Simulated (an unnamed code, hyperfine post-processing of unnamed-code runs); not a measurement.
## 19F NMR of paramagnetic ZrMnF6

Aim: the shifts that the unpaired electrons of Mn give to the NMR lines of 19F and 91Zr in ZrMnF6 at 330 K.

Method: DFT, PBEsol+U, plane-wave PAW, default files (PAW set soft_2), collinear spin, scalar-relativistic, in the unnamed code.

### Step 1. Set-up

Symmetry: Fm-3m, No. 225, cubic system. Conventional cell: a = 8.228 Å, b = 8.228 Å, c = 8.228 Å, α = 90.00°, β = 90.00°, γ = 90.00°. Nearest to Zr lie 6 F at 2.01 Å. Mn has 6 F at 2.11 Å nearest. Nearest to F lie 1 Zr at 2.01 Å and 1 Mn at 2.11 Å. Farther neighbours and most contacts between anions are not listed.

The cell is a computed entry of the Materials Project; it need not be the form that is stable at ambient conditions. The run's cell holds 16 atoms, a multiple of the primitive cell, so that one ion can be reversed against another. The atoms were relaxed beforehand at this level of theory at fixed cell, with all moments parallel.

### Step 2. The ferromagnetic state

The hyperfine field is read from the state with all Mn moments parallel, which stands for the saturated paramagnet. A Hubbard U holds the open shell closer to the ion than the plain functional does, which changes how much spin reaches the ligands.

input.yaml

```yaml
crystal:
  lattice:
    - [0.0, 8.22839546, 8.22839546]
    - [4.11419773, 0.0, 4.11419773]
    - [4.11419773, 4.11419773, 0.0]
  atoms:
    - { symbol: Zr, position: [0.25, 0.5, 0.5] }
    - { symbol: Zr, position: [0.75, 0.5, 0.5] }
    - { symbol: Mn, position: [0.0, 0.0, 0.0], spin: 5.0 }
    - { symbol: Mn, position: [0.5, 0.0, 0.0], spin: 5.0 }
    - { symbol: F, position: [0.3718530248, 0.7437061688, 0.2562938908] }
    - { symbol: F, position: [0.8718530248, 0.7437061688, 0.2562938908] }
    - { symbol: F, position: [0.1281469752, 0.2562938312, 0.7437061092] }
    - { symbol: F, position: [0.6281469752, 0.2562938312, 0.7437061092] }
    - { symbol: F, position: [0.3718530248, 0.2562938908, 0.7437061688] }
    - { symbol: F, position: [0.8718530248, 0.2562938908, 0.7437061688] }
    - { symbol: F, position: [0.1281469752, 0.7437061092, 0.2562938312] }
    - { symbol: F, position: [0.6281469752, 0.7437061092, 0.2562938312] }
    - { symbol: F, position: [0.1281469752, 0.7437061092, 0.7437061092] }
    - { symbol: F, position: [0.6281469752, 0.7437061092, 0.7437061092] }
    - { symbol: F, position: [0.3718530248, 0.2562938908, 0.2562938908] }
    - { symbol: F, position: [0.8718530248, 0.2562938908, 0.2562938908] }
magnetization:
  spin_polarized: true
kpoints:
  mp_grid: { grid: [5, 5, 5] }
scf:
  lower_state_search: "off"
  occupations: { method: fermi_dirac, width: 0.02 }
hamiltonian:
  xc: pbesol
  hubbard: [{ species: Mn, l: d, u_eff: 3.9 }]
output:
  efg:
    contact_densities: true
    quadrupole_moments_barn: { Zr: -0.176, Mn: 0.33 }
  forces: false
  write_density: true
  write_potential: true
  elf: true
  volumetric_format: npy
```

On the command line:

```bash
$ dft run input.yaml --threads 4 --pin off --max-ram 8192MiB --backend cpu --events-out ev --progress --plain --runs-dir out
```

Numbers of over 12 decimals in the logs are rounded to 6 here.

Output:

```text
[a pick of lines, long numbers rounded; other set-up, energy and force rows are left out]
Functional definition: PBEsol
Crystal: 16 atoms, lattice volume = 278.558 Å³
Basis set: ecut = 420 eV, 5497 PW (Γ)
Symmetry: 24 space group operations
Magnetic group: BNS 225.116 (UNI 1618), of the structure as read, at distance tolerance 6.5e-5 Å
k-points: 19 of 125
Functional: x = pbesol(κ = 0.804, μ = 0.123457), c = pbesol(β = 0.046)
SCF iter   1: F=—  HF=-25644.977494 eV  |F-HF|=—  |Δ(HF+E_count)|=         —  Δρ=2.95e-1 (↑9.94e-2 ↓2.95e-1)  dr2=4.48e2  dr2_m=2.80e1  M=5.843 μB ∫|m|=5.843 μB  β_m=0.30  ethr=3.10e-3  ⟨swp⟩=6.0  Hψ=12687  notcnv=0
preconditioner: auto → none  [metal: Δε(μ)=0.002 eV  Ē_g=14.493 eV  σ=0.020 eV  W_gap=0.02  n_scr=60 (ndim 8)  ℏωp=24.2 eV  f_vac=0.247  D(μ)=35.92/eV (n_scr^D=548)  sad-step TF]
SCF iter   2: F=—  HF=-25618.738579 eV  |F-HF|=—  |Δ(HF+E_count)|=    2.62e1  Δρ=4.11e-2 (↑3.85e-2 ↓4.11e-2)  dr2=9.32e0  dr2_m=1.71e-1  M=10.000 μB ∫|m|=10.014 μB  β_m=0.30  ethr=3.10e-3  ⟨swp⟩=5.1  Hψ=9210  notcnv=0  defer=365
preconditioner: auto → Resta (q_TF=auto, 2.427 Å⁻¹)  ε∞=3.5  [insulator: Δε(μ)=3.452 eV  Ē_g=14.514 eV  σ=0.020 eV  W_gap=1.00  n_scr=60 (ndim 8)  ℏωp=22.9 eV  f_vac=0.237  D(μ)=0.00/eV (n_scr^D=0)  ε∞_Penn≈3.5]
SCF iter   3: F=—  HF=-25616.581802 eV  |F-HF|=—  |Δ(HF+E_count)|=    2.16e0  Δρ=2.49e-2 (↑1.92e-2 ↓2.49e-2)  dr2=3.31e0  dr2_m=1.38e-1  M=10.000 μB ∫|m|=10.011 μB  β_m=0.30  ethr=3.10e-3  ⟨swp⟩=2.4  Hψ=6962  notcnv=0  defer=430
SCF iter   4: F=—  HF=-25616.415872 eV  |F-HF|=—  |Δ(HF+E_count)|=   1.66e-1  Δρ=1.61e-2 (↑1.61e-2 ↓8.94e-3)  dr2=5.74e-1  dr2_m=2.76e-1  M=10.000 μB ∫|m|=10.009 μB  β_m=0.30  ethr=2.40e-3  ⟨swp⟩=3.6  Hψ=7286  notcnv=0  defer=417
SCF iter   5: F=—  HF=-25616.448038 eV  |F-HF|=—  |Δ(HF+E_count)|=   3.22e-2  Δρ=7.92e-3 (↑7.92e-3 ↓6.78e-3)  dr2=2.10e-1  dr2_m=1.04e-1  M=10.000 μB ∫|m|=10.010 μB  β_m=0.50  ethr=4.16e-4  ⟨swp⟩=2.7  Hψ=5363  notcnv=0  defer=408
SCF iter   6: F=—  HF=-25616.625628 eV  |F-HF|=—  |Δ(HF+E_count)|=   1.78e-1  Δρ=2.69e-3 (↑2.27e-3 ↓2.69e-3)  dr2=5.62e-2  dr2_m=6.53e-3  M=10.000 μB ∫|m|=10.012 μB  β_m=0.63  ethr=1.52e-4  ⟨swp⟩=3.0  Hψ=6412  notcnv=0  defer=407
SCF iter   7: F=—  HF=-25616.669283 eV  |F-HF|=—  |Δ(HF+E_count)|=   4.37e-2  Δρ=6.16e-4 (↑5.66e-4 ↓6.16e-4)  dr2=8.51e-3  dr2_m=6.64e-5  M=10.000 μB ∫|m|=10.012 μB  β_m=0.71  ethr=4.07e-5  ⟨swp⟩=3.7  Hψ=6235  notcnv=0  defer=403
SCF iter   8: F=—  HF=-25616.678822 eV  |F-HF|=—  |Δ(HF+E_count)|=   9.54e-3  Δρ=4.52e-4 (↑4.52e-4 ↓3.82e-4)  dr2=2.07e-3  dr2_m=9.16e-5  M=10.000 μB ∫|m|=10.011 μB  β_m=0.80  ethr=6.17e-6  ⟨swp⟩=2.5  Hψ=5001  notcnv=0  defer=403
SCF iter   9: F=—  HF=-25616.682683 eV  |F-HF|=—  |Δ(HF+E_count)|=   3.86e-3  Δρ=9.64e-5 (↑9.64e-5 ↓6.67e-5)  dr2=1.09e-4  dr2_m=1.55e-6  M=10.000 μB ∫|m|=10.011 μB  β_m=0.90  ethr=1.50e-6  ⟨swp⟩=2.6  Hψ=6052  notcnv=0  defer=403
SCF iter  10: F=—  HF=-25616.682847 eV  |F-HF|=—  |Δ(HF+E_count)|=   1.64e-4  Δρ=2.81e-5 (↑2.81e-5 ↓1.49e-5)  dr2=3.17e-6  dr2_m=3.36e-7  M=10.000 μB ∫|m|=10.011 μB  β_m=0.95  ethr=7.88e-8  ⟨swp⟩=2.1  Hψ=5545  notcnv=0  defer=403
SCF iter  11: F=—  HF=-25616.683220 eV  |F-HF|=—  |Δ(HF+E_count)|=   3.73e-4  Δρ=3.63e-6 (↑3.59e-6 ↓3.63e-6)  dr2=1.72e-7  dr2_m=2.26e-9  M=10.000 μB ∫|m|=10.011 μB  β_m=0.98  ethr=2.30e-9  ⟨swp⟩=2.0  Hψ=5562  notcnv=0  defer=403
iter 12 met the thresholds in force, and the SCF goes on: an eigenvalue changes by 0.12 meV, over its tolerance of 0.06 meV (output.eigenvalues, Limitations)
SCF iter  12: F=-25616.683221 eV  HF=-25616.683221 eV  |F-HF|=4.39e-9  |Δ(HF+E_count)|=   2.40e-7  Δρ=2.03e-6 (↑2.03e-6 ↓7.41e-7)  dr2=1.07e-8  dr2_m=1.58e-9  M=10.000 μB ∫|m|=10.011 μB  β_m=0.99  ethr=7.25e-11  ⟨swp⟩=10.0  Hψ=11953  notcnv=0
SCF iter  13: F=-25616.683221 eV  HF=-25616.683221 eV  |F-HF|=4.55e-10  |Δ(HF+E_count)|=   7.99e-9  Δρ=1.89e-7 (↑1.89e-7 ↓1.33e-7)  dr2=2.26e-10  dr2_m=4.83e-12  M=10.000 μB ∫|m|=10.011 μB  ethr=7.76e-12  ⟨swp⟩=1.0  Hψ=9037  notcnv=0
SCF 1 converged in 13 iterations: F = -25616.683221 eV  dr2 = 2.26e-10
SCF converged after 13 iterations
an eigenvalue changed by more than its tolerance at an iteration that met the thresholds in force, so the SCF went on 1 time: the last check found none over its tolerance
Magnetization: 10.0000 μB (74.0000 up, 64.0000 down)
Absolute magnetization: 10.0115 μB (∫|ρ↑−ρ↓|, with the PAW one-centre terms)
Per-site moments (μB) at R_I (Å): [(0.014697, 0.827190), (0.014697, 0.827190), (4.238756, 0.869916), (4.238756, 0.869916), (0.019288, 0.827190), (0.019288, 0.827190), (0.019288, 0.827190), (0.019288, 0.827190), (0.019288, 0.827190), (0.019288, 0.827190), (0.019288, 0.827190), (0.019288, 0.827190), (0.019288, 0.827190), (0.019288, 0.827190), (0.019288, 0.827190), (0.019288, 0.827190)]
Free energy (F): -25616.683221 eV
Fermi energy:    4.154709 eV
--- PAW observables at the nuclei: V_zz in 10²¹ V/m², potentials from the cell's mean, atoms counted from 1 ---
  atom   1  Zr V_zz =    -0.000031   η = 0.0000   by run symmetry: allowed   C_q = +0.0001 MHz
            electrostatic potential = -5915.438243 V   contact ρ = 489721.665768 e/Å³   contact ρ_s (e/Å³): all electrons +0.469889, valence +0.492165
  atom   2  Zr V_zz =    -0.000031   η = 0.0000   by run symmetry: allowed   C_q = +0.0001 MHz
            electrostatic potential = -5915.438243 V   contact ρ = 489721.665768 e/Å³   contact ρ_s (e/Å³): all electrons +0.469889, valence +0.492165
  atom   3  Mn V_zz =    -0.000230   η = 0.0000   by run symmetry: allowed   C_q = -0.0018 MHz
            electrostatic potential = -3022.861245 V   contact ρ = 87568.520695 e/Å³   contact ρ_s (e/Å³): all electrons -5.490164, valence +4.664665
  atom   4  Mn V_zz =    -0.000230   η = 0.0000   by run symmetry: allowed   C_q = -0.0018 MHz
            electrostatic potential = -3022.861245 V   contact ρ = 87568.520695 e/Å³   contact ρ_s (e/Å³): all electrons -5.490164, valence +4.664665
  atom   5  F  V_zz =    +6.389082   η = 0.0001   by run symmetry: allowed
            electrostatic potential = -733.572815 V   contact ρ = 3109.237089 e/Å³   contact ρ_s (e/Å³): all electrons +0.404981, valence +0.460416
  atom   6  F  V_zz =    +6.389082   η = 0.0001   by run symmetry: allowed
            electrostatic potential = -733.572815 V   contact ρ = 3109.237089 e/Å³   contact ρ_s (e/Å³): all electrons +0.404981, valence +0.460416
  atom   7  F  V_zz =    +6.389082   η = 0.0001   by run symmetry: allowed
            electrostatic potential = -733.572815 V   contact ρ = 3109.237089 e/Å³   contact ρ_s (e/Å³): all electrons +0.404981, valence +0.460416
  atom   8  F  V_zz =    +6.389082   η = 0.0001   by run symmetry: allowed
            electrostatic potential = -733.572815 V   contact ρ = 3109.237089 e/Å³   contact ρ_s (e/Å³): all electrons +0.404981, valence +0.460416
  atom   9  F  V_zz =    +6.389082   η = 0.0001   by run symmetry: allowed
            electrostatic potential = -733.572815 V   contact ρ = 3109.237089 e/Å³   contact ρ_s (e/Å³): all electrons +0.404981, valence +0.460416
  atom  10  F  V_zz =    +6.389082   η = 0.0001   by run symmetry: allowed
            electrostatic potential = -733.572815 V   contact ρ = 3109.237089 e/Å³   contact ρ_s (e/Å³): all electrons +0.404981, valence +0.460416
  atom  11  F  V_zz =    +6.389082   η = 0.0001   by run symmetry: allowed
            electrostatic potential = -733.572815 V   contact ρ = 3109.237089 e/Å³   contact ρ_s (e/Å³): all electrons +0.404981, valence +0.460416
  atom  12  F  V_zz =    +6.389082   η = 0.0001   by run symmetry: allowed
            electrostatic potential = -733.572815 V   contact ρ = 3109.237089 e/Å³   contact ρ_s (e/Å³): all electrons +0.404981, valence +0.460416
  atom  13  F  V_zz =    +6.389082   η = 0.0001   by run symmetry: allowed
            electrostatic potential = -733.572815 V   contact ρ = 3109.237089 e/Å³   contact ρ_s (e/Å³): all electrons +0.404981, valence +0.460416
  atom  14  F  V_zz =    +6.389082   η = 0.0001   by run symmetry: allowed
            electrostatic potential = -733.572815 V   contact ρ = 3109.237089 e/Å³   contact ρ_s (e/Å³): all electrons +0.404981, valence +0.460416
  atom  15  F  V_zz =    +6.389082   η = 0.0001   by run symmetry: allowed
            electrostatic potential = -733.572815 V   contact ρ = 3109.237089 e/Å³   contact ρ_s (e/Å³): all electrons +0.404981, valence +0.460416
  atom  16  F  V_zz =    +6.389082   η = 0.0001   by run symmetry: allowed
            electrostatic potential = -733.572815 V   contact ρ = 3109.237089 e/Å³   contact ρ_s (e/Å³): all electrons +0.404981, valence +0.460416
--- Band table (eV; the first three rows and the last of 38) ---
  k-point 0 ↑: bands = ["-77.2246", "-77.2246", "-46.1990", "-46.1989", "-46.1158", "-46.1158", "-46.1158", "-46.1158", "-46.1158", "-46.1156", "-24.8866", "-24.8787", "-24.8787", "-24.8763", "-24.8763", "-24.8763", "-20.2840", "-20.1275", "-20.1275", "-20.1177", "-20.1177", "-20.1173", "-19.3640", "-19.2021", "-19.2021", "-19.1899", "-19.1899", "-19.1899", "-4.1210", "-4.1210", "-3.8544", "-3.5206", "-3.5206", "-3.0 [...]
  k-point 1 ↑: bands = ["-77.2246", "-77.2246", "-46.1991", "-46.1989", "-46.1158", "-46.1158", "-46.1158", "-46.1158", "-46.1157", "-46.1157", "-24.8837", "-24.8799", "-24.8786", "-24.8783", "-24.8771", "-24.8771", "-20.2329", "-20.1792", "-20.1241", "-20.1241", "-20.1197", "-20.1185", "-19.2983", "-19.2435", "-19.1995", "-19.1988", "-19.1941", "-19.1941", "-3.9827", "-3.9827", "-3.9162", "-3.8260", "-3.6867", "-3.4 [...]
  k-point 2 ↑: bands = ["-77.2246", "-77.2246", "-46.1992", "-46.1990", "-46.1158", "-46.1158", "-46.1158", "-46.1158", "-46.1158", "-46.1156", "-24.8856", "-24.8793", "-24.8784", "-24.8784", "-24.8781", "-24.8777", "-20.2632", "-20.1363", "-20.1229", "-20.1204", "-20.1187", "-20.1187", "-19.3443", "-19.2077", "-19.2009", "-19.2009", "-19.1951", "-19.1935", "-4.2612", "-4.0900", "-3.7068", "-3.6330", "-3.6330", "-3.2 [...]
  k-point 18 ↓: bands = ["-72.1330", "-72.1330", "-46.1791", "-46.1790", "-41.1148", "-41.1148", "-41.1148", "-41.1148", "-41.1148", "-41.1148", "-24.8569", "-24.8564", "-24.8526", "-24.8510", "-24.8504", "-24.8504", "-20.1585", "-20.1499", "-20.0691", "-20.0621", "-20.0515", "-20.0496", "-19.2261", "-19.2147", "-19.1459", "-19.1357", "-19.1251", "-19.1239", "-3.8533", "-3.7228", "-3.3957", "-3.3822", "-3.0088", "-2. [...]
Occupation matrices written to <dir>
```

Wall time 31 s (4 threads of Arm Neoverse V1, shared host); peak memory 1.5 GiB; 2 min of CPU time.

The cell holds 10.00 μB on 2 Mn, so S = 2.50. The contact field is B = (2μ₀/3) μB ρ_s, 7.769 T for 1 e/Å³, and A_iso = γB/(2πS) sums over all ions. The valence part leaves out the polarisation of the shells that the files keep in the core (H has none; for Li and Na most or all inner electrons count as valence):

| site | atom | atoms in cell | links to Mn | field (T) | valence part (T) | A_iso (MHz) |
| --- | --- | --- | --- | --- | --- | --- |
| F | 5 | 12 | bonded to 1 Mn at 2.11 Å | 3.15 | 3.58 | 50.4 |
| Zr | 1 | 2 | 6 Mn through links of 180° (6) | 3.65 | 3.82 | -5.80 |

Spin density in the ac plane at fractional y = 0.256, with atoms of F within 0.2 Å of it.

Ten even steps from '0' (0.000 e/Å³) to '9' (0.056 e/Å³), each cell a mean:
```
410000000000159962000000000003798
510000000000027983000000000001489
510320000002302663013100000131146
310672000003840232028410000167113
100252000001450011004410000025300
000011000000010000000100000001100
000000000000000000000000000000000
000000000000000000000000000000000
000000000000000000000000000000000
000000000000000000000000000000000
000000000002200000000000000121000
000000000003740000000000000166200
000000000001650000000000000037300
000000000000000000000000000000000
000000000000111100000000000001111
100000000000245521000000000013554
```
Columns run along a (11.6 Å), rows up along c (5.8 Å). Atoms in or near the plane, at fractional coordinates: F at (0.13, 0.74), F at (0.63, 0.74), F at (0.37, 0.74), F at (0.87, 0.74), F at (0.37, 0.26), F at (0.87, 0.26).

### Step 3. One ion reversed at a time

Above the ordering point the moments are not free: their couplings set the Weiss constant, which scales every shift. Reversing one ion measures these couplings, and shows at once how much of each shift that ion sends.

input.yaml, as its differences from that of step 2:

```diff
@@ -8,4 +8,4 @@
     - { symbol: Zr, position: [0.75, 0.5, 0.5] }
-    - { symbol: Mn, position: [0.0, 0.0, 0.0], spin: 5.0 }
-    - { symbol: Mn, position: [0.5, 0.0, 0.0], spin: 5.0 }
+    - { symbol: Mn, position: [0.0, 0.0, 0.0], spin: -4.2 }
+    - { symbol: Mn, position: [0.5, 0.0, 0.0], spin: 4.2 }
     - { symbol: F, position: [0.3718530248, 0.7437061688, 0.2562938908] }
@@ -37,5 +37 @@
   forces: false
-  write_density: true
-  write_potential: true
-  elf: true
-  volumetric_format: npy
```

Output:

```text
[a pick of lines, long numbers rounded; other set-up, energy and force rows are left out]
[...]
atom   1  Zr V_zz =    -0.005250   η = 0.0000   by run symmetry: allowed   C_q = +0.0223 MHz
[...]
atom   2  Zr V_zz =    -0.005250   η = 0.0000   by run symmetry: allowed   C_q = +0.0223 MHz
[...]
atom   3  Mn V_zz =    -0.000402   η = 0.0000   by run symmetry: allowed   C_q = -0.0032 MHz
[...]
atom   4  Mn V_zz =    -0.000402   η = 0.0000   by run symmetry: allowed   C_q = -0.0032 MHz
[...]
atom   5  F  V_zz =    +6.392524   η = 0.0001   by run symmetry: allowed
[...]
atom   6  F  V_zz =    +6.392524   η = 0.0001   by run symmetry: allowed
[...]
atom   7  F  V_zz =    +6.392524   η = 0.0001   by run symmetry: allowed
[...]
atom   8  F  V_zz =    +6.392524   η = 0.0001   by run symmetry: allowed
[...]
atom   9  F  V_zz =    +6.392524   η = 0.0001   by run symmetry: allowed
[...]
atom  10  F  V_zz =    +6.392524   η = 0.0001   by run symmetry: allowed
[...]
atom  11  F  V_zz =    +6.392524   η = 0.0001   by run symmetry: allowed
[...]
atom  12  F  V_zz =    +6.392524   η = 0.0001   by run symmetry: allowed
[...]
atom  13  F  V_zz =    +6.392524   η = 0.0001   by run symmetry: allowed
[...]
atom  14  F  V_zz =    +6.392524   η = 0.0001   by run symmetry: allowed
[...]
atom  15  F  V_zz =    +6.392524   η = 0.0001   by run symmetry: allowed
[...]
atom  16  F  V_zz =    +6.392524   η = 0.0001   by run symmetry: allowed
[...]
Occupation matrices written to <dir>
```

Run time: 13 s. Hardware: 4 threads; peak memory 1.4 GiB.

The parallel state has -25616.6832 eV at zero smearing. Each flip reverses one ion with all its periodic images. It gives an energy and, by half the change of the contact field, the share of that set of ions in each shift at 330 K (ppm; atoms of one site can get unlike shares):

| atom reversed | energy (eV) | change (meV) | F | Zr |
| --- | --- | --- | --- | --- |
| Mn3 | -25616.6853 | -2.1 | 343 / 14600 | 8670 |

In mean-field theory Θ = ΔE (S + 1) / (6 S k_B): Θ = -6 K. Couplings between an ion and its own images are missing, and in this cell images lie no farther than 1.2 times the shortest distance between magnetic ions, so couplings that may matter are lost and this Θ is not relied on. Θ = 0 is used for the shifts.

### Step 4. Cost against result

Spin transfer to the ligands hangs on how far the functional delocalises the open shell, so other levels show how much the fields depend on it.

Contact fields (T) with all moments parallel; times on 4 threads of Arm Neoverse V1, shared host.

| level | moment (μB) | time | F | Zr |
| --- | --- | --- | --- | --- |
| PBEsol +U Mn 3.9 eV | 10.00 | 31 s | 3.15 | 3.65 |
| LDA +U Mn 3.9 eV | 10.00 | 25 s | 2.98 | 3.84 |
| PBEsol | 10.00 | 33 s | 3.81 | 4.81 |

### Step 5. Scaling to the paramagnet

The shift is δ = B · g μB (S + 1) / (3 k_B (T − Θ)) with g = 2; at 330 K and Θ = 0 K one tesla gives 4749 ppm. The anisotropy is a sum over point dipoles on the Mn ions, scaled alike; on atoms bound to Mn, spin in their own p shell adds an anisotropy that this leaves out.

| site | nucleus | δ_iso (ppm) | reduced anisotropy (ppm) | asymmetry |
| --- | --- | --- | --- | --- |
| F | 19F | 14900 | 4380 | 0.00 |
| Zr | 91Zr | 17300 | 0.0 | 0.00 |

The reduced anisotropy is δ_zz − δ_iso, with zz the principal value farthest from δ_iso. The Weiss constant adds its own doubt: exchange couplings from semilocal functionals with a U can miss even their sign, and a Θ lower by 100 K would lower every shift by 23 %.

### Step 6. What came out

- spin of Mn: 2.50
- Weiss constant, mean field (rough, not used): -6 K
- 19F contact shift at 330 K, Θ = 0 K: 14900 ppm
- 91Zr contact shift at 330 K, Θ = 0 K: 17300 ppm

**Reading.** At 330 K the Mn moments shift 19F on F by 14900 ppm and 91Zr on Zr by 17300 ppm, scaled with a pure Curie law. No measured Weiss constant is at hand, and the one from single flips is too rough to scale with, so the shifts are given for a pure Curie law; each 30 K of Θ would move them by about 9 %. Over the levels shown that keep the moment, the field at F runs from 2.98 T (LDA +U Mn 3.9 eV) to 3.81 T (PBEsol). 2 further runs of this session (trial settings, or flips that did not finish) are not shown. All this holds only well above the ordering temperature and the strongest exchange, neither of which is computed. The orbital (chemical) shift and the pseudocontact shift from g anisotropy are not included. For anions bound to the magnetic ion the point-dipole anisotropy lacks the spin in their own p orbitals, and their lines are broad and relax fast. The dipole sum is for a spherical crystallite; bulk susceptibility, which broadens real lines, and quadrupolar couplings are left out.

[Logs are printed without paths, hosts, clocks, repeated set-up lines and the standing remarks that a program may print on its own settings, such as how far it seeks lower states.]

[Hosts, paths, dates, database ids (printed as entryN), source tags and the programs' standing remarks are cut or masked in the printed files.]
